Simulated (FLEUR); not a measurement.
# Magnetic state of SmAg from several starts, part 2 of 2

Does SmAg prefer parallel or opposed moments?

FLEUR MaX-R8.1; PBE with U = 6.7 eV, J = 0.7 eV on Sm f; all-electron FLAPW, Dirac cores, scalar-relativistic bands.

So far. Step 2 (Start 1: ferro +): After 31 cycles the largest moment stands at 5.94 μB.

**4. Order 3, typed as antiferro q=(0,0,1/2) +-**

An opposed order shows whether neighbours prefer unlike signs.

The cell is doubled to 4 atoms to hold this order. The mesh is halved along the doubled vector, so that both cells sample the same points. The k list default-1 (kpts.xml, not shown) is a Γ-centred 6×6×3 mesh.

Input file inp.xml:

```
<?xml version="1.0" encoding="UTF-8" standalone="no"?>
<fleurInput fleurInputVersion="0.39">
   <comment>
      SmAg
   </comment>
   <calculationSetup>
      <cutoffs Kmax="3.6" Gmax="10.8" GmaxXC="10.8" numbands="0"/>
      <scfLoop itmax="130" minDistance="0.0001" maxIterBroyd="15" imix="Anderson" alpha="0.05" precondParam="0.0" spinf="2.0" sdNocoIR="T"/>
      <coreElectrons ctail="T" frcor="F" kcrel="0" coretail_lmax="0"/>
      <xcFunctional name="pbe" relativisticCorrections="F"/>
      <magnetism jspins="2"/>
      <soc l_soc="F" theta="0.0" phi="0.0" spav="F"/>
      <expertModes spex="0" secvar="F"/>
      <geometryOptimization l_f="F" forcealpha="1.0" forcemix="BFGS" epsdisp="0.00001" epsforce="0.00001"/>
      <ldaU l_linMix="F" mixParam="0.05" spinf="1.0"/>
   </calculationSetup>
   <cell>
      <bzIntegration valenceElectrons="66.0" mode="hist" fermiSmearingEnergy="0.00110248">
         <kPointListSelection listName="default-1"/>
         <xi:include xmlns:xi="http://www.w3.org/2001/XInclude" href="kpts.xml"> </xi:include>
      </bzIntegration>
      <xi:include xmlns:xi="http://www.w3.org/2001/XInclude" href="sym.xml"> </xi:include>
      <bulkLattice scale="1.0">
         <bravaisMatrix>
            <row-1>    6.9409640556558001     0.0000000000000000     0.0000000000000000</row-1>
            <row-2>    0.0000000000000000     6.9409640556558001     0.0000000000000000</row-2>
            <row-3>    0.0000000000000000     0.0000000000000000    13.8819281113116002</row-3>
         </bravaisMatrix>
      </bulkLattice>
   </cell>
   <atomSpecies>
      <species name="Samarium (5.001" element="Sm" atomicNumber="62">
         <mtSphere radius="2.8" gridPoints="925" logIncrement="0.014"/>
         <atomicCutoffs lmax="10" lnonsphr="8"/>
         <electronConfig flipSpins="F">
            <coreConfig>(1s1/2) (2s1/2) (2p1/2) (2p3/2) (3s1/2) (3p1/2) (3p3/2) (4s1/2) (3d3/2) (3d5/2) (4p1/2) (4p3/2) (4d3/2) (4d5/2)</coreConfig>
            <valenceConfig>(5s1/2) (5p1/2) (5p3/2) (6s1/2) (4f5/2) (4f7/2)</valenceConfig>
            <stateOccupation state="(4f5/2)" spinUp="2.0719285714286" spinDown="0.4995"/>
            <stateOccupation state="(4f7/2)" spinUp="3.4285714285714" spinDown="0.0"/>
         </electronConfig>
         <energyParameters s="6" p="6" d="5" f="4"/>
         <ldaU l="3" U="6.7" J="0.7" l_amf="F"/>
         <lo type="SCLO" l="0" n="5" eDeriv="0"/>
         <lo type="SCLO" l="1" n="5" eDeriv="0"/>
      </species>
      <species name="Samarium (-5.001" element="Sm" atomicNumber="62">
         <mtSphere radius="2.8" gridPoints="925" logIncrement="0.014"/>
         <atomicCutoffs lmax="10" lnonsphr="8"/>
         <electronConfig flipSpins="F">
            <coreConfig>(1s1/2) (2s1/2) (2p1/2) (2p3/2) (3s1/2) (3p1/2) (3p3/2) (4s1/2) (3d3/2) (3d5/2) (4p1/2) (4p3/2) (4d3/2) (4d5/2)</coreConfig>
            <valenceConfig>(5s1/2) (5p1/2) (5p3/2) (6s1/2) (4f5/2) (4f7/2)</valenceConfig>
            <stateOccupation state="(4f5/2)" spinUp="0.4995" spinDown="2.0719285714286"/>
            <stateOccupation state="(4f7/2)" spinUp="0.0" spinDown="3.4285714285714"/>
         </electronConfig>
         <energyParameters s="6" p="6" d="5" f="4"/>
         <ldaU l="3" U="6.7" J="0.7" l_amf="F"/>
         <lo type="SCLO" l="0" n="5" eDeriv="0"/>
         <lo type="SCLO" l="1" n="5" eDeriv="0"/>
      </species>
      <species name="Silver (Ag)" element="Ag" atomicNumber="47">
         <mtSphere radius="2.8" gridPoints="925" logIncrement="0.014"/>
         <atomicCutoffs lmax="10" lnonsphr="8"/>
         <electronConfig flipSpins="F">
            <coreConfig>(1s1/2) (2s1/2) (2p1/2) (2p3/2) (3s1/2) (3p1/2) (3p3/2) (4s1/2) (3d3/2) (3d5/2)</coreConfig>
            <valenceConfig>(4p1/2) (4p3/2) (5s1/2) (4d3/2) (4d5/2)</valenceConfig>
            <stateOccupation state="(5s1/2)" spinUp="0.500000" spinDown="0.500000"/>
         </electronConfig>
         <energyParameters s="5" p="5" d="4" f="4"/>
         <lo type="SCLO" l="1" n="4" eDeriv="0"/>
      </species>
   </atomSpecies>
   <atomGroups>
      <atomGroup species="Samarium (5.001">
         <relPos label="                   1">1.000/2.000 1.000/2.000 .0000000000</relPos>
         <force calculate="T" relaxXYZ="TTT"/>
      </atomGroup>
      <atomGroup species="Samarium (-5.001">
         <relPos label="                   2">1.000/2.000 1.000/2.000 1.000/2.000</relPos>
         <force calculate="T" relaxXYZ="TTT"/>
      </atomGroup>
      <atomGroup species="Silver (Ag)">
         <relPos label="                   3">.0000000000 .0000000000 -1.000/4.000</relPos>
         <relPos label="                   4">.0000000000 .0000000000 1.000/4.000</relPos>
         <force calculate="T" relaxXYZ="TTT"/>
      </atomGroup>
   </atomGroups>
   <output dos="F" band="F" slice="F">
      <bandDOS minEnergy="-.5*Htr" maxEnergy="0.5*Htr" sigma="0.015" storeEVData="T"/>
      <plotting iplot="0" polar="F">
         <plot TwoD="T" vec1="  1.0  0.0  0.0" vec2="  0.0  1.0  0.0" vec3="  0.0  0.0  1.0" zero="  0.0  0.0  0.0" file="plot"/>
      </plotting>
      <moessbauerParams electricFieldGradient="F" isomerShift="F" coreHyperfine="F" valenceHyperfine="F"/>
   </output>
</fleurInput>
```

Input file crystal.txt:

```
SmAg
&input film=F cartesian=F /
3.67300000000  0.00000000000  0.00000000000
0.00000000000  3.67300000000  0.00000000000
0.00000000000  0.00000000000  7.34600000000
1.8897261246
1.0 1.0 1.0

4
62 0.50000000000  0.50000000000  0.25000000000 : 5.001
62 0.50000000000  0.50000000000  0.75000000000 : -5.001
47 0.00000000000  0.00000000000  0.00000000000
47 0.00000000000  0.00000000000  0.50000000000

&kpt div1=6 div2=6 div3=3 gamma=T /
```

Started as:

```bash
> OMP_NUM_THREADS=1 inpgen -f crystal.txt > inpgen.log  # inp.xml is then edited as shown
> OMP_NUM_THREADS=1 mpirun -n 4 fleur_MPI > fleur.log
```

Log:

```text
[banner, memory and clock lines left out]
Welcome to FLEUR        (www.flapw.de)
      MaX-Release 8.1          (www.max-centre.eu)

 ========== k-point set info ==========
 Selected k-point list: default-1
 k-point list type: mesh
 6 x 6 x 3
 Number of k points: 20

 [... set-up left out ...]
 Iteration:     1   Distance:      36.20838068 me/bohr^3
 Iteration:     2   Distance:      33.41190214 me/bohr^3
 Iteration:     3   Distance:      21.19300231 me/bohr^3
 Iteration:     4   Distance:      22.22837509 me/bohr^3
 Iteration:     5   Distance:      42.60178347 me/bohr^3
[...]
[... left out ...]
            <freeEnergy value="-31504.1045855500"/>
            <extrapolationTo0K value="-31504.1042101757"/>
         </totalEnergy>
         [... left out ...]
         <ldaUDensityMatrixConvergence>
            <distance spin="1" distance="0.000007"/>
            <distance spin="2" distance="0.000005"/>
         </ldaUDensityMatrixConvergence>
         <densityConvergence units="me/bohr^3">
            <chargeDensity spin="1" distance="0.0000547809"/>
            <chargeDensity spin="2" distance="0.0000501590"/>
            <overallChargeDensity distance="0.0000737775"/>
            <spinDensity distance="0.0000747706"/>
         </densityConvergence>
      </iteration>
```

Elapsed: 79 s, on 4 MPI ranks of Arm Neoverse V2, shared host; peak memory 0.39 GiB; 5.2 min of CPU time.

Spin moment in the muffin-tin sphere by atom:

| atom | spin moment in the muffin-tin sphere (μB) |
| --- | --- |
| Sm1 | 5.26 |
| Sm2 | -5.26 |
| Ag3 | 0.00 |
| Ag4 | 0.00 |

This step gave:

```
free energy                                                       : -857270.3582 eV
program's band gap on this mesh (in a metal only a level spacing) : 1.87e-7 eV
magnetization                                                     : 0 μB
final state                                                       : antiferromagnetic
```

It lies 1424 meV a seeded atom under the first start (under a U so large a difference can come mostly from another filling of the orbitals), and its largest moment is 5.26 μB against 5.94 μB.

**5. Ranking**

Free energies are divided by the number of seeded atoms, so that cells of unlike size compare. Wavevectors q in the names are fractions of the primitive cell's reciprocal vectors.

Orders:

```csv
start,final state,typed order kept,energy over the lowest (meV a seeded atom),largest sphere moment (μB),net moment (μB a primitive cell),mesh matched,CPU time (s)
ferro +,ferromagnetic,yes,1424,5.942,6.43,yes,74.12
"antiferro q=(0,0,1/2) +-",antiferromagnetic,yes,0,5.264,0,yes,314.7
```

Eigenvalues of the occupation matrices of the first corrected atom:

| start | majority spin | minority spin |
| --- | --- | --- |
| ferro + | 0.98 0.98 0.98 0.98 0.60 0.60 0.60 | 0.00 0.00 0.00 0.00 0.00 0.00 0.00 |
| antiferro q=(0,0,1/2) +- | 0.99 0.99 0.99 0.99 0.99 0.07 0.07 | 0.00 0.00 0.00 0.00 0.00 0.00 0.00 |

**6. Results**

* moments, largest by run: 5.94, 5.26 μB
* spread of the energies: 1424 meV a seeded atom

What this shows: No order can be named lowest. Under a U these runs seem to end in unlike orbital states: the occupations of the corrected shell differ between them, or their energies lie too far apart for exchange. The differences are then no exchange energies. Open f shells have many stationary orbital fillings, so the state need not be the lowest, and spin-only moments miss the orbital part.

[Logs and program files are shortened in this print: banners, set-up blocks, solver, clock and traceback lines can be left out without a mark of their own.]

[Logs are printed without paths, hosts, clocks, repeated set-up lines and the standing remarks that a program may print on its own settings, such as how far it seeks lower states.]

[Hosts, paths, dates, database ids (printed as entryN), source tags and the programs' standing remarks are cut or masked in the printed files.]

[Where a cell is said to come from a database of computed structures, the database is the Materials Project.]
